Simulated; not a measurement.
# MgB2C2 (Pnnm):Mg_B, thermodynamic levels from a 80-atom cell

Charge states of Mg_B in MgB2C2 (Pnnm), set against the band edges. Model: a cell of 80 host atoms with 1 B taken out and 1 Mg put in.

Main program and level: unnamed code; place-levels on PBEsol runs: charge-transition levels and formation energies with image-charge correction and potential alignment at the atomic sites.

## Step 1: The starting structure

The cell holds 80 atoms: 17 Mg, 31 B and 32 C. Its edges and angles: a = 8.529 Å, b = 8.529 Å, c = 11.064 Å, α = 90.0°, β = 90.0°, γ = 65.6°. It derives from MgB2C2 (space group Pnnm). Nearest the centre at fractional (0.423, 0.807, 0.500): Mg49 at 0.00 Å, C59 at 1.57 Å, C54 at 1.59 Å, C34 at 1.59 Å, Mg44 at 2.42 Å, Mg22 at 2.44 Å, Mg42 at 2.44 Å, B28 at 2.71 Å.

As a file:

```xyz
80
Lattice="4.6170 7.1710 0.0000 -4.6170 7.1710 0.0000 0.0000 0.0000 11.0636" Properties=species:S:1:pos:R:3 pbc="T T T"
Mg   -2.3085    3.5855    1.3829
Mg    2.3085    3.5855    1.3829
Mg    0.0000    0.0000    0.0000
Mg    0.0000    7.1710    0.0000
B    -0.5350    5.2320    1.3829
B    -0.5350   12.4030    1.3829
B     0.5350    1.9390    1.3829
B     0.5350    9.1100    1.3829
B    -1.7735    8.8175    0.0000
B     2.8435    8.8175    0.0000
B    -2.8435    5.5245    0.0000
B     1.7735    5.5245    0.0000
C    -0.9958    1.5835    1.3829
C    -0.9958    8.7545    1.3829
C     0.9958    5.5875    1.3829
C     0.9958   12.7585    1.3829
C    -1.3128    5.1690    0.0000
C     3.3043    5.1690    0.0000
C    -3.3043    9.1730    0.0000
C     1.3128    9.1730    0.0000
Mg   -2.3085    3.5855    4.1488
Mg    2.3085    3.5855    4.1488
Mg    0.0000    0.0000    2.7659
Mg    0.0000    7.1710    2.7659
B    -0.5350    5.2320    4.1488
B    -0.5350   12.4030    4.1488
B     0.5350    1.9390    4.1488
B     0.5350    9.1100    4.1488
B    -1.7735    8.8175    2.7659
B     2.8435    8.8175    2.7659
B    -2.8435    5.5245    2.7659
B     1.7735    5.5245    2.7659
C    -0.9958    1.5835    4.1488
C    -0.9958    8.7545    4.1488
C     0.9958    5.5875    4.1488
C     0.9958   12.7585    4.1488
C    -1.3128    5.1690    2.7659
C     3.3043    5.1690    2.7659
C    -3.3043    9.1730    2.7659
C     1.3128    9.1730    2.7659
Mg   -2.3085    3.5855    6.9147
Mg    2.3085    3.5855    6.9147
Mg    0.0000    0.0000    5.5318
Mg    0.0000    7.1710    5.5318
B    -0.5350    5.2320    6.9147
B    -0.5350   12.4030    6.9147
B     0.5350    1.9390    6.9147
B     0.5350    9.1100    6.9147
Mg   -1.7735    8.8175    5.5318
B     2.8435    8.8175    5.5318
B    -2.8435    5.5245    5.5318
B     1.7735    5.5245    5.5318
C    -0.9958    1.5835    6.9147
C    -0.9958    8.7545    6.9147
C     0.9958    5.5875    6.9147
C     0.9958   12.7585    6.9147
C    -1.3128    5.1690    5.5318
C     3.3043    5.1690    5.5318
C    -3.3043    9.1730    5.5318
C     1.3128    9.1730    5.5318
Mg   -2.3085    3.5855    9.6806
Mg    2.3085    3.5855    9.6806
Mg    0.0000    0.0000    8.2977
Mg    0.0000    7.1710    8.2977
B    -0.5350    5.2320    9.6806
B    -0.5350   12.4030    9.6806
B     0.5350    1.9390    9.6806
B     0.5350    9.1100    9.6806
B    -1.7735    8.8175    8.2977
B     2.8435    8.8175    8.2977
B    -2.8435    5.5245    8.2977
B     1.7735    5.5245    8.2977
C    -0.9958    1.5835    9.6806
C    -0.9958    8.7545    9.6806
C     0.9958    5.5875    9.6806
C     0.9958   12.7585    9.6806
C    -1.3128    5.1690    8.2977
C     3.3043    5.1690    8.2977
C    -3.3043    9.1730    8.2977
C     1.3128    9.1730    8.2977
```

Known beforehand: the electronic dielectric constant, (10.49, 6.47, 9.37), and the static one, (15.98, 10.31, 13.23), computed on the host (DFPT, PBEsol).

The cell's shortest repeat is 8.5 Å.

## Step 2: Charge states

A transition level is the Fermi level at which two charge states cost the same, so each charge needs its own total energy, at its own relaxed structure.

The atoms start from small random displacements, which break the site symmetry. Forces are taken at the zone centre alone. The cell holds 1 electron more than the neutral one, with a uniform background that keeps it neutral on the whole.

One state's input; the others differ in charge, spin, start and seed, and in occupations where the table says so.

File qm1.relax/input.yaml:

```yaml
crystal:
  lattice:
    - [4.61704896, 7.1710112, 0.0]
    - [-4.61704896, 7.1710112, 0.0]
    - [0.0, 0.0, 2.76589616]
  atoms:
    - { symbol: Mg, position: [0.0, 0.5, 0.5] }
    - { symbol: Mg, position: [0.5, 0.0, 0.5] }
    - { symbol: Mg, position: [0.0, 0.0, 0.0] }
    - { symbol: Mg, position: [0.5, 0.5, 0.0] }
    - { symbol: B, position: [0.30686491, 0.42274145, 0.5] }
    - { symbol: B, position: [0.80686491, 0.92274145, 0.5] }
    - { symbol: B, position: [0.19313509, 0.07725855, 0.5] }
    - { symbol: B, position: [0.69313509, 0.57725855, 0.5] }
    - { symbol: B, position: [0.42274145, 0.80686491, 0.0] }
    - { symbol: B, position: [0.92274145, 0.30686491, 0.0] }
    - { symbol: B, position: [0.07725855, 0.69313509, 0.0] }
    - { symbol: B, position: [0.57725855, 0.19313509, 0.0] }
    - { symbol: C, position: [0.00257364, 0.21824658, 0.5] }
    - { symbol: C, position: [0.50257364, 0.71824658, 0.5] }
    - { symbol: C, position: [0.49742636, 0.28175342, 0.5] }
    - { symbol: C, position: [0.99742636, 0.78175342, 0.5] }
    - { symbol: C, position: [0.21824658, 0.50257364, 0.0] }
    - { symbol: C, position: [0.71824658, 0.00257364, 0.0] }
    - { symbol: C, position: [0.28175342, 0.99742636, 0.0] }
    - { symbol: C, position: [0.78175342, 0.49742636, 0.0] }
  supercell: [1, 1, 4]
  defects: [{ substitution: { at: 48, symbol: Mg } }]
total_charge: -1
basis:
  ecutwfc: 420
  xc_grid: 2
hamiltonian:
  xc: pbesol
kpoints:
  mp_grid: { grid: [1, 1, 1] }
scf:
  occupations: { method: fixed }
  max_iter: 100
output:
  forces: true
  charged_corrections:
    epsilon: [10.49, 6.47, 9.37]
    static_epsilon: [15.98, 10.31, 13.23]
relax:
  f_tol: 0.02
  max_steps: 80
  random_displacement: { seed: 1510 }
checkpoint:
  write: "../qm1.relax.run"
  compress: false
  write_wavefunctions: true
  write_every: 100000
```

Launch:

```sh
> dft run input.yaml --threads 4 --pin off --max-ram 6594MiB --backend cpu --events-out ev --progress --plain --runs-dir out
```

Defect states can disperse in a cell of this size, so the energy is taken again at a 2×2×2 shifted mesh, on the relaxed structure.

The run of this state that the levels use, under PBEsol:

File qm1.point/input.yaml:

```yaml
crystal:
  checkpoint: "../qm1.relax.run"
  host: checkpoint
total_charge: -1
basis:
  ecutwfc: 420
  xc_grid: 2
hamiltonian:
  xc: pbesol
kpoints:
  mp_grid: { grid: [2, 2, 2], shift: [0.5, 0.5, 0.5] }
scf:
  occupations: { method: fermi_dirac, width: 0.01 }
  max_iter: 100
output:
  forces: true
  eigenvalues: true
  charged_corrections:
    epsilon: [10.49, 6.47, 9.37]
    static_epsilon: [15.98, 10.31, 13.23]
    defect_position: [0.423087, 0.806538, 0.5]
  eigenstates: { localisation: true }
  populations: true
  band_densities: [{ bands: [v1, v1] }, { bands: [c1, c1] }]
  write_density: true
  write_potential: true
  volumetric_format: npy
  elf: true
checkpoint:
  read: "../qm1.relax.run"
  write: "../qm1.point.run"
  compress: false
  write_wavefunctions: false
  write_every: 100000
```

Relaxations under PBEsol at the zone centre alone; times on 4 threads of Arm Neoverse V2, shared host:

```
charge  moment (μB)  occupations    outcome  steps  largest displacement against the far atoms (Å)  time
    −1            0        fixed  converged      9                                            1.02  28 s
     0            1        fixed  converged     10                                            1.06  69 s
```

Single points under PBEsol at a 2×2×2 shifted mesh; times on 4 threads of Arm Neoverse V2, shared host:

```csv
charge,moment (μB),occupations,outcome,time
−1,0,fermi-dirac,converged,63 s
0,1,fermi-dirac,converged,2.2 min
```

Distances (Å) from Mg49 to the nearest atoms after relaxation with PBEsol:

```csv
charge,moment (μB),1.,2.,3.,4.,5.,6.
−1,0,C 2.11,C 2.11,C 2.13,B 2.45,Mg 2.59,B 2.70
0,1,C 2.12,C 2.15,C 2.15,B 2.41,Mg 2.65,B 2.71
```

## Step 3: Levels against the band edges, PBEsol

A charged cell interacts with its images and the background, and its potential has another zero than the host's. place-levels removes the first by a point-charge model, screened by the static dielectric constant since the ions have relaxed around the charge, and the second by comparing potentials at atoms far from the defect.

The host is a run of the defect-free crystal in the same cutoffs, grids and k-points, so that basis and sampling errors cancel in part in the differences. Chemical potentials are energies per atom of B (alpha-rhombohedral (B12)) and Mg (hcp), run with the same functional and cutoff.

File levels.point.yaml:

```yaml
host:
  run: host.point.run
states: [qm1.point.run, q0_M1.point.run]
geometry_from:
  qm1.point.run: qm1.relax.run
  q0_M1.point.run: q0_M1.relax.run
  host.point.run: host.relax.run
chemical_potentials:
  B:
    energy: -152.668189
    dataset: "<sha256 of the dataset>"
  Mg:
    energy: -1912.053531
    dataset: "<sha256 of the dataset>"
```

Launch:

```sh
> dft place-levels levels.point.yaml -- --threads 4 --pin off --max-ram 6594MiB
```

Numbers of over 12 decimals in the logs are rounded to 6 here.

The log of the run:

```text
[... repeated set-up lines and file paths are left out, and long positions are rounded to six places ...]
(0/-1) 0.688 eV above the valence edge, 0.584 eV under the conduction edge
formation energy of charge 0: +3.776 eV with the Fermi level at the valence edge
formation energy of charge -1: +4.464 eV with the Fermi level at the valence edge
  edges by pbesol of host.levels_from (<dir>), its mesh sampled to repeats of 18.47 Å (the valence edge +0.213 eV and the conduction edge -0.049 eV from those of the host's own run), gap 1.272 eV; the host is sampled to repeats of 18.47 Å
  the defect's cells are sampled to repeats of 18.47 Å, like sampling
  charge 0: +0.000 eV for its dipole among its images, +0.000 omitted
  charge -1: -45130.1340 eV with its correction of +0.065 eV, at epsilon [15.98, 10.31, 13.23], aligned at sites: +0.1055 eV, mean over 45 atomic sites at or beyond 4.26 Å from the host's site at [0.4227, 0.8060, 0.5000] by the defect at [0.4231, 0.8065, [...]
  of states[1] (q0_M1.point.run): its sublattices stand up to 0.0606 Å off the host's, which by the two runs' forces adds about +0.08 eV to its energy against the host's, and moves the band edges: relax the crystal first, and build the cells on it; [...]
  of states[0] (qm1.point.run): how wide its charge is, is not read beside other atoms or cores, and a band state would take no correction. [...]
Finding the band edges on the unit cell
scf.lower_state_search is light: the run mostly follows only what its SCF or, in some runs, a test of equal spin channels shows. [...]
Engine: dft, aarch64-unknown-linux-gnu
Pseudopotentials: kind: paw
Pseudopotential: Mg, paw, valence charge 10, recommended cutoff 420 eV (normal), Mg.paw, content sha256 <sha256 of the dataset>
Pseudopotential: B, paw, valence charge 3, recommended cutoff 420 eV (normal), B.paw, content sha256 <sha256 of the dataset>
Pseudopotential: C, paw, valence charge 4, recommended cutoff 420 eV (normal), C.paw, content sha256 <sha256 of the dataset>
Functional definition: PBEsol
  name "PBEsol"
  cite "Perdew et al., Phys. Rev. Lett. 100, 136406 (2008) doi:10.1103/PhysRevLett.100.136406"
  cite "Perdew, Burke & Ernzerhof, Phys. Rev. Lett. 77, 3865 (1996) doi:10.1103/PhysRevLett.77.3865"
  parent pbesol
  exchange = pbesol_x
  correlation = pbesol_c
Crystal: 20 atoms, lattice volume = 183.152 Å³
Basis set: ecut = 420 eV, 3581 PW (Γ), exchange–correlation on 120×120×40 points (8 copies of the dense FFT grid, shifted against one another)
Bands: 68, of which v1, the nominal top of the filled ones, is band 48 counted from 1 (47 counted from 0)
Symmetry: 16 space group operations
Space group: Pnnm (ITA 58), of the structure as read, at distance tolerance 5.7e-5 Å
k-points: 8 of 32
Non-local potential: Mg, projectors of the file, l = 0: 3, l = 1: 2, l = 2: 1
Non-local potential: B, projectors of the file, l = 0: 2, l = 1: 2, l = 2: 1
Non-local potential: C, projectors of the file, l = 0: 2, l = 1: 2, l = 2: 1
PAW form: soft (Blöchl's): semilocal exchange-correlation on the pseudo side does not see the compensation charge
PAW frozen core: Mg, regenerated for the run's functional, and the local potential with it (the file was generated under x = pbe(κ = 0.804, μ = 0.219515), c = pbe(β = 0.066725))
PAW frozen core: B, regenerated for the run's functional, and the local potential with it (the file was generated under x = pbe(κ = 0.804, μ = 0.219515), c = pbe(β = 0.066725))
PAW frozen core: C, regenerated for the run's functional, and the local potential with it (the file was generated under x = pbe(κ = 0.804, μ = 0.219515), c = pbe(β = 0.066725))
PAW one-centre angular grid: Mg, 110 points (default); XC on 64 Gauss nodes
PAW one-centre angular grid: B, 110 points (default); XC on 64 Gauss nodes
PAW one-centre angular grid: C, 110 points (default); XC on 64 Gauss nodes
Initial density: superposition of atomic densities (neutral atoms: chi_scale 0, normalization atom), corrected by the library's trained network
Initial wavefunctions: pseudopotential atomic-orbital guess
Functional: x = pbesol(κ = 0.804, μ = 0.123457), c = pbesol(β = 0.046)
SCF iter   1: F=—  HF=-10845.845984 eV  |F-HF|=—  |Δ(HF+E_count)|=         —  Δρ=5.94e-3  dr2=3.93e-2  ethr=1.77e-3  ⟨swp⟩=6.8  Hψ=2463  notcnv=0  defer=33
all-band conjugate gradients solve this SCF's bands
preconditioner: auto → Resta (q_TF=auto, 2.450 Å⁻¹)  ε∞=4.2  [insulator: Δε(μ)=1.544 eV  Ē_g=12.238 eV  σ=0.010 eV  W_gap=1.00  n_scr=48 (ndim 8)  ℏωp=22.0 eV  f_vac=0.004  D(μ)=0.00/eV (n_scr^D=0)  ε∞_Penn≈4.2]
SCF iter   2: F=—  HF=-10845.840071 eV  |F-HF|=—  |Δ(HF+E_count)|=   5.91e-3  Δρ=3.34e-3  dr2=1.31e-2  ethr=4.10e-5  ⟨swp⟩=2.1  Hψ=709  notcnv=0  defer=117
SCF iter   3: F=—  HF=-10845.838413 eV  |F-HF|=—  |Δ(HF+E_count)|=   1.66e-3  Δρ=5.38e-4  dr2=4.43e-4  ethr=1.36e-5  ⟨swp⟩=2.5  Hψ=754  notcnv=0  defer=118
SCF iter   4: F=—  HF=-10845.838326 eV  |F-HF|=—  |Δ(HF+E_count)|=   8.70e-5  Δρ=1.43e-4  dr2=2.68e-5  ethr=4.62e-7  ⟨swp⟩=2.0  Hψ=702  notcnv=0  defer=118
SCF iter   5: F=—  HF=-10845.838280 eV  |F-HF|=—  |Δ(HF+E_count)|=   4.58e-5  Δρ=3.36e-5  dr2=2.30e-6  ethr=2.79e-8  ⟨swp⟩=2.0  Hψ=760  notcnv=0  defer=118
SCF iter   6: F=—  HF=-10845.838282 eV  |F-HF|=—  |Δ(HF+E_count)|=   1.31e-6  Δρ=6.98e-6  dr2=1.10e-7  ethr=2.39e-9  ⟨swp⟩=2.0  Hψ=669  notcnv=0  defer=118
SCF iter   7: F=-10845.838282 eV  HF=-10845.838282 eV  |F-HF|=2.39e-9  |Δ(HF+E_count)|=   8.05e-8  Δρ=1.67e-6  dr2=8.46e-9  ethr=1.04e-10  ⟨swp⟩=9.5  Hψ=2038  notcnv=0
SCF 1 converged in 7 iterations: F = -10845.838282 eV  dr2 = 8.46e-9
  greatest PAW one-centre occupation: 1.000 electrons in one spin orbital (limit 2), on the Mg atom at site 3 (counted from 0), in its partial waves of l = 0
NSCF: frozen V_eff on 52 k-points
NSCF: frozen V_eff on 52 k-points
[...]
SCF converged after 7 iterations
Free energy (F): -10845.838282 eV
Harris-Foulkes:  -10845.838282 eV  (|F-HF|=2.39e-9)
Internal energy: -10845.838282 eV  (E = F + TS)
E sigma→0 (E₀):  -10845.838282 eV
Fermi energy:    8.694772 eV
--- Per-component energies (eV) ---
  E_band       = -1215.958234
  E_kinetic    = 1425.906524
  E_local      = -7549.121544  (includes V_loc(G=0)·N_el)
  E_nonlocal   = 692.338391
  E_hartree    = 2664.996649
  E_xc         = -759.536090
  E_vxc        = -937.908130  (∫ρ·V_xc dr)
  E_paw        = -2488.543591  (= ΣΔE_a)
  E_vpaw       = -177.171853  (= ΣTr[D̂ρ^β])
  E_aug_tail   = 0.000032  (compensation charges beyond the density's cutoff)
  E_ewald      = -4832.400592
  E_core_change = 0.521941  (= ΣΔE_core)
  E_smearing   = -0.000000  (= −TS)
  E_closure    = -0.000000  (closes the sum)
  Σ components = -10845.838282   (vs F -10845.838282, Δ=0.00e0)
  [band-id]    e_kinetic+e_local+e_nonlocal+2·e_hartree+e_vxc+e_vpaw+e_augmentation_tail = -1215.963283   (vs E_band -1215.958234, Δ=-5.05e-3)
--- Band table (eV; the first three rows and the last of 8) ---
  k-point 0: bands = ["-66.8058", "-66.8058", "-66.8058", "-66.8058", [... 60 left out ...] "16.5329", "16.5329", "16.6332", "16.7449"]
  k-point 1: bands = ["-66.8037", "-66.8037", "-66.8037", "-66.8037", [... 60 left out ...] "16.9350", "17.0863", "17.5204", "17.7880"]
  [... further k-points left out ...]
  band table: 68 of 68 bands, residual norms ≤ 1.0e-3 eV; checked for missing levels (by up to 7 random probe vectors, on a GPU possibly others besides, in at most 1 round, or by a solve in the whole basis): settled at every k-point
Analysis tables were printed to stdout; those that stand in <dir> are files there too
```

Wall time 31 s (4 threads of Arm Neoverse V2, shared host).

In the SCF lines HF is the Harris–Foulkes energy and dr2 the Hartree energy of the density residual, in eV; the loop may stop once dr2 is under the threshold and the program's other checks hold. Hψ counts applications of the Hamiltonian.

Under PBEsol the gap is 1.27 eV, (0/−1) 0.69 eV.

Levels between the charges placed, in eV above the valence top:

```
        gap (eV)  (0/−1)
PBEsol      1.27    0.69
```

Corrections by state:

| charge | moment (μB) | image terms and alignment (eV) | band filling (eV) | ε used | over the lowest of its charge, as the program ranks them, band filling apart (eV) |
| --- | --- | --- | --- | --- | --- |
| 0 | 1.0 | 0.000 | - | - | 0.000 |
| −1 | 0.0 | 0.065 | - | principal values (10.31, 13.23, 15.98) | 0.000 |

From the program's caveats on the states, each cut to its opening words:

- charge 0 (1 μB): its sublattices stand up to 0.0606 Å off the host's, which by the two runs' forces adds about +0.08 eV to its energy against the host's, and moves the band [...]
- charge 0 (1 μB): its displacements don't fall off away from the defect: farther atoms stand 0.039 Å off the host's places
- charge −1: how wide its charge is, is not read beside other atoms or cores, and a band state would take no correction
- charge −1: the host's ions (past the first shell or, of a walk that freed a part, those that it held) aren't shown at rest: they stand up to 0.384 Å off their sites, 1.15 [...]
- charge −1: its sublattices stand up to 0.0521 Å off the host's, which by the two runs' forces adds about +0.01 eV to its energy against the host's, and moves the band [...]

Chemical potentials of the elements' reference phases, run alike. Formation energy by charge state (elemental references; gap 1.27 eV):

```csv
charge,at valence top (eV),at conduction bottom (eV),correction included (eV)
0,3.78,3.78,0.00
−1,4.46,3.19,0.07
```

```csv
Fermi level (eV),lowest formation energy (eV)
0.00,3.78
0.12,3.78
0.23,3.78
0.35,3.78
0.46,3.78
0.58,3.78
0.69,3.77
0.81,3.65
0.93,3.54
1.04,3.42
1.16,3.31
1.27,3.19
```

(Part 1 of 2 ends here.)

[Logs are printed without paths, hosts, clocks, repeated set-up lines and the standing remarks that a program may print on its own settings, such as how far it seeks lower states.]

[Hosts, paths, dates, database ids (printed as entryN), source tags and the programs' standing remarks are cut or masked in the printed files.]

[Where a table of states has a column of steps, it counts the stored structures, which are thinned; the runs took as many ionic steps or more.]

[A defect's name tells the site on which it was built; relaxed atoms can leave that site.]

[For some hosts the program warned that the k-mesh of the response run may be too coarse for force constants and the static dielectric constant; such warnings are not shown here.]
